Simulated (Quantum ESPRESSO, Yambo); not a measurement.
# Excitons of GaN (F-43m): kernels and approximations, part 2 of 4

How far does the k mesh set the exciton binding of GaN (F-43m)?

Quantum ESPRESSO 7.5 and Yambo 5.3.0; PBE and many-body steps on it, plane waves. Known limits of the many-body steps: not at the basis limit; no spin-orbit coupling; coarse k mesh; bindings not settled in the k mesh.

So far. Step 4 (Screening and self-energy, 4×4×4 mesh, 64 bands …): The gap on the mesh goes from 1.75 eV to 2.53 eV, a correction of +0.78 eV. Step 5 (Empty states on the mesh, 4×4×4 mesh, 21 bands): On this mesh the gap is 1.753 eV.

### Step 7. Excitons

Light makes an electron and a hole together. The Bethe-Salpeter equation adds their screened attraction and their exchange, in a window of bands around the gap.

This step: Bethe-Salpeter equation on PBE with a scissors shift, plane waves, norm-conserving pseudopotentials.

Input file bse3.in:

```
optics
bss
bse
em1s
dipoles
rim_cut
RandQpts= 1000000
RandGvec= 1 RL
Chimod= "HARTREE"
BSKmod= "SEX"
BSEmod= "resonant"
BSSmod= "d"
BSENGexx= 20 Ry
BSENGBlk= 4 Ry
% BSEQptR
 1 | 1 |
%
% BSEBands
 11 | 14 |
%
% BEnRange
 0 | 5 | eV
%
% BDmRange
 0.1 | 0.1 | eV
%
BEnSteps= 101
% BLongDir
 1 | 0 | 0 |
%
% BndsRnXs
 5 | 21 |
%
NGsBlkXs= 4 Ry
% LongDrXs
 1 | 1 | 1 |
%
% KfnQP_E
 0.778 | 1.0 | 1.0 |
%
WRbsWF
FFTGvecs= 47 Ry
```

Started as:

```sh
> OMP_NUM_THREADS=1 mpirun -n 8 yambo -F bse3.in -J bse3 -C bse3 > bse3.log
```

The log of the run:

```text
 Yambo, version 5.3.0

 [02] CORE Variables Setup
 =========================

  [... cell, symmetries and grids as in the set-up ...]

  [02.05] Energies & Occupations
  ==============================

  [X] === General ===
  [X] Electronic Temperature                        :  0.000000  0.000000 [eV K]
  [X] Bosonic    Temperature                        :  0.000000  0.000000 [eV K]
  [X] Finite Temperature mode                       : no
  [X] El. density                                   :  0.11360E+25 [cm-3]
  [X] Fermi Level                                   :  11.62933 [eV]

  [X] === Gaps and Widths ===
  [X] Conduction Band Min                           :  1.752814 [eV]
  [X] Valence Band Max                              :  0.000000 [eV]
  [X] Filled Bands                                  :  13
  [X] Empty Bands                                   :  14  21
  [X] Direct Gap                                    :  1.752814 [eV]
  [X] Direct Gap localized at k                     :  1
  [X] Indirect Gap                                  :  1.752814 [eV]
  [X] Indirect Gap between kpts                     :  1  1
  [X] Last valence band width                       :  3.622458 [eV]
  [X] 1st conduction band width                     :  4.731741 [eV]

 [03] Transferred momenta grid and indexing
 ==========================================

 [BZ sampling] Q-grid is User defined and/or read from the database

 IBZ Q-points                                      :   8
 BZ  Q-points                                      :   64

 K/Q-points units:
 rlu = crystal or reduced units; cc = cartesian coordinates; iku = interal k-units

 Q [1]          [rlu]:  0.000000  0.000000  0.000000
 Q [2]          [rlu]:  0.10757E-16  0.10757E-16  0.25000
 Q [3]          [rlu]: -0.21514E-16 -0.21514E-16 -0.50000
 Q [4]          [rlu]: -0.23091E-16  0.25000      0.25000
 Q [5]          [rlu]: -0.11141E-16  0.25000      0.50000
 Q [6]          [rlu]: -0.21514E-16  0.25000     -0.25000
 Q [7]          [rlu]:  0.46183E-16 -0.50000     -0.50000
 Q [8]          [rlu]:  0.250000 -0.500000 -0.250000

  [03.01] X + BSE indexes
  =======================

   [03.01.01] Sigma indexes
   ========================

 [04] Coloumb potential Random Integration (RIM)
 ===============================================

  [04.01] RIM initialization
  ==========================

  * Diagonal components only detected *

  8 x (sBL volume)        :  0.200747 [a.u.]
  sBZ random points       :  1000000
  Points outside the sBZ  :   7996195
  RL volume               :  1.605979 [a.u.]
  Integrated volume       :  1.606744 [a.u.]

  [04.02] RIM integrals
  =====================

  Gamma point sphere radius             :  0.106210 [a.u.]
  Points outside the sphere             :   799659
  [Int_sBZ(q=0) 1/q^2]*(Vol_sBZ)^(-1/3) =:  7.764404
                                 should be <:  7.795600

  Summary of Coulomb integrals for non-metallic bands |Q|[au] RIM/Bare

  Q [1] 0.100000E-4 0.995998 * Q [2] 0.319443 1.065507
  Q [4] 0.368862 1.063520 * Q [6] 0.521649 1.025994
  Q [5] 0.611688 1.019443 * Q [3] 0.638887 1.016823
  Q [7] 0.737723 1.013697 * Q [8] 0.824799 1.010734

 [05] External/Internal QP corrections
 =====================================

 [QP_apply] Action to be applied: USER defined scissor

  [05.01]  QP corrections report
  ==============================

  [K+QP] === General ===
  [K+QP] Electronic Temperature                     :  0.000000  0.000000 [eV K]
  [K+QP] Bosonic    Temperature                     :  0.000000  0.000000 [eV K]
  [K+QP] Finite Temperature mode                    : no
  [K+QP] El. density                                :  0.11360E+25 [cm-3]
  [K+QP] Fermi Level                                :  0.000000 [eV]

  [K+QP] === Gaps and Widths ===
  [K+QP] Conduction Band Min                        :  2.530814 [eV]
  [K+QP] Valence Band Max                           :  0.000000 [eV]
  [K+QP] Filled Bands                               :  13
[...]

 [11] Game Over & Game summary
```

Hardware: 8 MPI ranks of Arm Neoverse V2, shared host.

Numbers from this step:

```yaml
transitions_in_the_window: 192
direct_gap_of_the_transition_levels: 2.531 eV
lowest_state: 2.210 eV
first_strong_exciton_over_a_fiftieth_of_the_strongest_listed: 2.210 eV
binding_of_the_lowest_state_below_the_direct_gap: 0.3207 eV
coulomb_term_of_one_mesh_cell: 0.3988 eV
```

The binding is 0.80 times the screened Coulomb term of one mesh cell (0.40 eV), so it is not shown settled.

The lowest state lies at 2.210 eV, 0.321 eV under the direct gap.

Lines within 3 meV are set at the lowest of them, and the highest group, which the list may cut short, is left out. Lines of the exciton spectrum (strongest = 100):

```csv
position (eV),lines merged,"strength, relative"
2.210,3,88
4.941,3,100
5.035,3,0.0
5.052,2,0.0
5.069,3,0.0
5.079,2,0.0
5.095,3,0.1
6.072,3,44
```

The ε₂ has structure finer than the step of the table below, so its rows give means over 0.2 eV, whole bins alone (the curve runs from 0 to 5 eV). Peaks (eV: height): BSE 2.20: 32.0, 4.95: 36.9; no electron-hole interaction 2.55: 26.7.

Field along x; broadening 0.1 eV; transition window only. Limits: finite bands, cutoff and mesh; no spin-orbit coupling; coarse k mesh; exciton not shown settled in the k mesh. Table of ε₂ by photon energy; means over each step:

```csv
photon energy (eV),BSE,no electron-hole interaction
0.2,0.111,0.0760
0.4,0.132,0.0877
0.6,0.161,0.103
0.8,0.202,0.123
1.0,0.264,0.151
1.2,0.364,0.192
1.4,0.544,0.255
1.6,0.926,0.362
1.8,1.99,0.564
2.0,7.05,1.03
2.2,25.0,2.58
2.4,8.47,12.1
2.6,2.24,18.3
2.8,1.05,3.85
3.0,0.663,1.35
3.2,0.503,0.721
3.4,0.441,0.485
3.6,0.438,0.383
3.8,0.486,0.343
4.0,0.605,0.341
4.2,0.857,0.375
4.4,1.45,0.454
4.6,3.37,0.619
4.8,14.9,0.986
```

### Step 8. Triplet (no exchange term)

bse4.in, as its differences from bse3.in of step 7:

```diff
@@ -12,3 +12,3 @@
 BSSmod= "d"
-BSENGexx= 20 Ry
+BSENGexx= 1 RL
 BSENGBlk= 4 Ry
```

Started as:

```sh
> OMP_NUM_THREADS=1 mpirun -n 8 yambo -F bse4.in -J bse4,bse3_W -C bse4 > bse4.log
```

The log of the run:

```text
 Yambo, version 5.3.0

 [02] CORE Variables Setup
 =========================

  [... cell, symmetries and grids as in the set-up ...]

  [02.05] Energies & Occupations
  ==============================

  [X] === General ===
  [X] Electronic Temperature                        :  0.000000  0.000000 [eV K]
  [X] Bosonic    Temperature                        :  0.000000  0.000000 [eV K]
  [X] Finite Temperature mode                       : no
  [X] El. density                                   :  0.11360E+25 [cm-3]
  [X] Fermi Level                                   :  11.62933 [eV]

  [X] === Gaps and Widths ===
  [X] Conduction Band Min                           :  1.752814 [eV]
  [X] Valence Band Max                              :  0.000000 [eV]
  [X] Filled Bands                                  :  13
  [X] Empty Bands                                   :  14  21
  [X] Direct Gap                                    :  1.752814 [eV]
  [X] Direct Gap localized at k                     :  1
  [X] Indirect Gap                                  :  1.752814 [eV]
  [X] Indirect Gap between kpts                     :  1  1
  [X] Last valence band width                       :  3.622458 [eV]
  [X] 1st conduction band width                     :  4.731741 [eV]

 [03] Transferred momenta grid and indexing
 ==========================================

 IBZ Q-points                                      :   8
 BZ  Q-points                                      :   64

 K/Q-points units:
 rlu = crystal or reduced units; cc = cartesian coordinates; iku = interal k-units

 Q [1]          [rlu]:  0.000000  0.000000  0.000000
 Q [2]          [rlu]:  0.10757E-16  0.10757E-16  0.25000
 Q [3]          [rlu]: -0.21514E-16 -0.21514E-16 -0.50000
[...]

 [11] Game Over & Game summary
[key lines of the parts left out:]
```

The lowest triplet lies at 2.153 eV; without spin-orbit coupling triplets are dark, so no spectrum is read.

### Step 9. Empty states on the mesh, 6×6×6 mesh, 21 bands

This step: Quantum ESPRESSO 7.5; DFT, PBE, plane waves, norm-conserving pseudopotentials.

Input file pw.in:

```
&control
  calculation = 'nscf'
  prefix = 'x'
  outdir = 'o'
  pseudo_dir = 'pseudo'
/
&system
  ibrav = 0
  nat = 2
  ntyp = 2
  ecutwfc = 104.0
  nbnd = 21
  force_symmorphic = .true.
/
&electrons
  conv_thr = 1e-9
  electron_maxstep = 80
  diago_full_acc = .true.
  diago_thr_init = 5e-6
/
ATOMIC_SPECIES
  Ga 69.723 Ga.upf
  N 14.007 N.upf
CELL_PARAMETERS angstrom
  0.0000000000 2.2535006075 2.2535006075
  2.2535006075 0.0000000000 2.2535006075
  2.2535006075 2.2535006075 0.0000000000
ATOMIC_POSITIONS crystal
  Ga 0.0000000000 0.0000000000 0.0000000000
  N 0.7500000000 0.7500000000 0.7500000000
K_POINTS automatic
  6 6 6 0 0 0
```

Started as:

```sh
> OMP_NUM_THREADS=1 mpirun -n 8 pw.x -nk 4 -in pw.in > pw.out
```

The log of the run:

```text
[banner, memory and clock lines left out]
Program PWSCF v.7.5 starts

     Atomic positions and unit cell read from directory:
     o/x.save/

     Message from routine setup:
     using ibrav=0 with symmetry is DISCOURAGED, use correct ibrav instead

     bravais-lattice index     =            0
     lattice parameter (alat)  =       6.0224  a.u.
     unit-cell volume          =     154.4542 (a.u.)^3
     number of atoms/cell      =            2
     number of atomic types    =            2
     number of electrons       =        26.00
[...]
-130.4589 -81.1981 -81.1977 -81.1977  -3.9967  -1.8525  -1.8525  -1.7535
    -1.5772  -1.5772   9.3564  11.3596  11.3596  14.9851  20.9322  22.3435
    22.3435  28.4271  28.5084  28.5084  32.1970

          k = 0.2357 0.2357-0.2357 (  2785 PWs)   bands (ev):

  -130.4588 -81.1988 -81.1980 -81.1980  -3.5462  -1.8090  -1.8090  -1.5547
    -1.5547  -1.0723   6.2862  10.8816  10.8816  16.1244  20.2847  22.3075
    22.3075  27.2740  29.2725  29.2725  35.3494

          k =-0.3536-0.3536 0.3536 (  2788 PWs)   bands (ev):

     [... further k-points ...]

     highest occupied, lowest unoccupied level (ev):    11.6293   13.3821

     XML data file, pseudopotentials, collected wavefunctions
```

The job ended after 1.3 s (8 MPI ranks; peak memory 0.05 GiB).

This step gave:

| Quantity | Value |
| --- | --- |
| gap | 1.753 eV |
| k of the valence top | 0, 0, 0 |
| k of the conduction bottom | 0, 0, 0 |
| least direct gap | 1.753 eV |
| k points computed | 16 |
| lowest point of the top converged band, above the valence top | 18.82 eV |

On this mesh the gap is 1.753 eV.

### Step 10. Conversion and set-up

This step: Yambo 5.3.0; conversion and set-up on PBE, plane waves, norm-conserving pseudopotentials.

Started as:

```sh
> (cd o/x.save; p2y > p2y.log; mv SAVE ../..); yambo > setup.log
```

The log of the run:

```text
 Yambo, version 5.3.0

 [02] CORE Variables Setup
 =========================

  [02.01] Unit cells
  ==================

  Cell kind             :  FCC
  Atoms in the cell     :  Ga  N
  number of Ga atoms    :  1
  number of N  atoms    :  1

  List of atomic masses
  Mass of Ga    :  69.72300
  Mass of N     :  14.00700

  List of atomic coordinates    : [cc]
  Ga1       :  0.000000  0.000000  0.000000  order 1
  N1       :  6.387748  6.387748  6.387748  order 2

  Alat factors          :  4.258499  4.258499  4.258499 [a.u.]
  Direct lattice volume :  154.4542 [a.u.]
[...]
Q [ 1]         [rlu]:  0.000000  0.000000  0.000000
 Q [ 2]         [rlu]:  0.28534E-17  0.28534E-17  0.16667
 Q [ 3]         [rlu]:  0.57068E-17  0.57068E-17  0.33333
[...]
Q [ 8]         [rlu]: -0.21514E-16  0.16667     -0.33333
 Q [ 9]         [rlu]:  0.32371E-17  0.16667     -0.16667
 Q [10]         [rlu]: -0.57063E-17  0.33333      0.33333
     [... 4 further rows ...]
 Q [15]         [rlu]:  0.166667  0.333333 -0.333333
 Q [16]         [rlu]:  0.166667 -0.500000 -0.333333

  [03.01] X indexes
  =================

   [03.01.01] Sigma indexes
   ========================

 [06] Game Over & Game summary
```

(Part 2 of 4 ends here.)

[Paths, hosts, dates, memory and timing lines, banners, echoed tables and standing remarks are left out of the program output.]

[Logs are printed without paths, hosts, clocks, repeated set-up lines and the standing remarks that a program may print on its own settings, such as how far it seeks lower states.]

[Runs of the session that timed out or met a known fault of the program may be left out.]

[Hosts, paths, dates, database ids (printed as entryN), source tags and the programs' standing remarks are cut or masked in the printed files.]
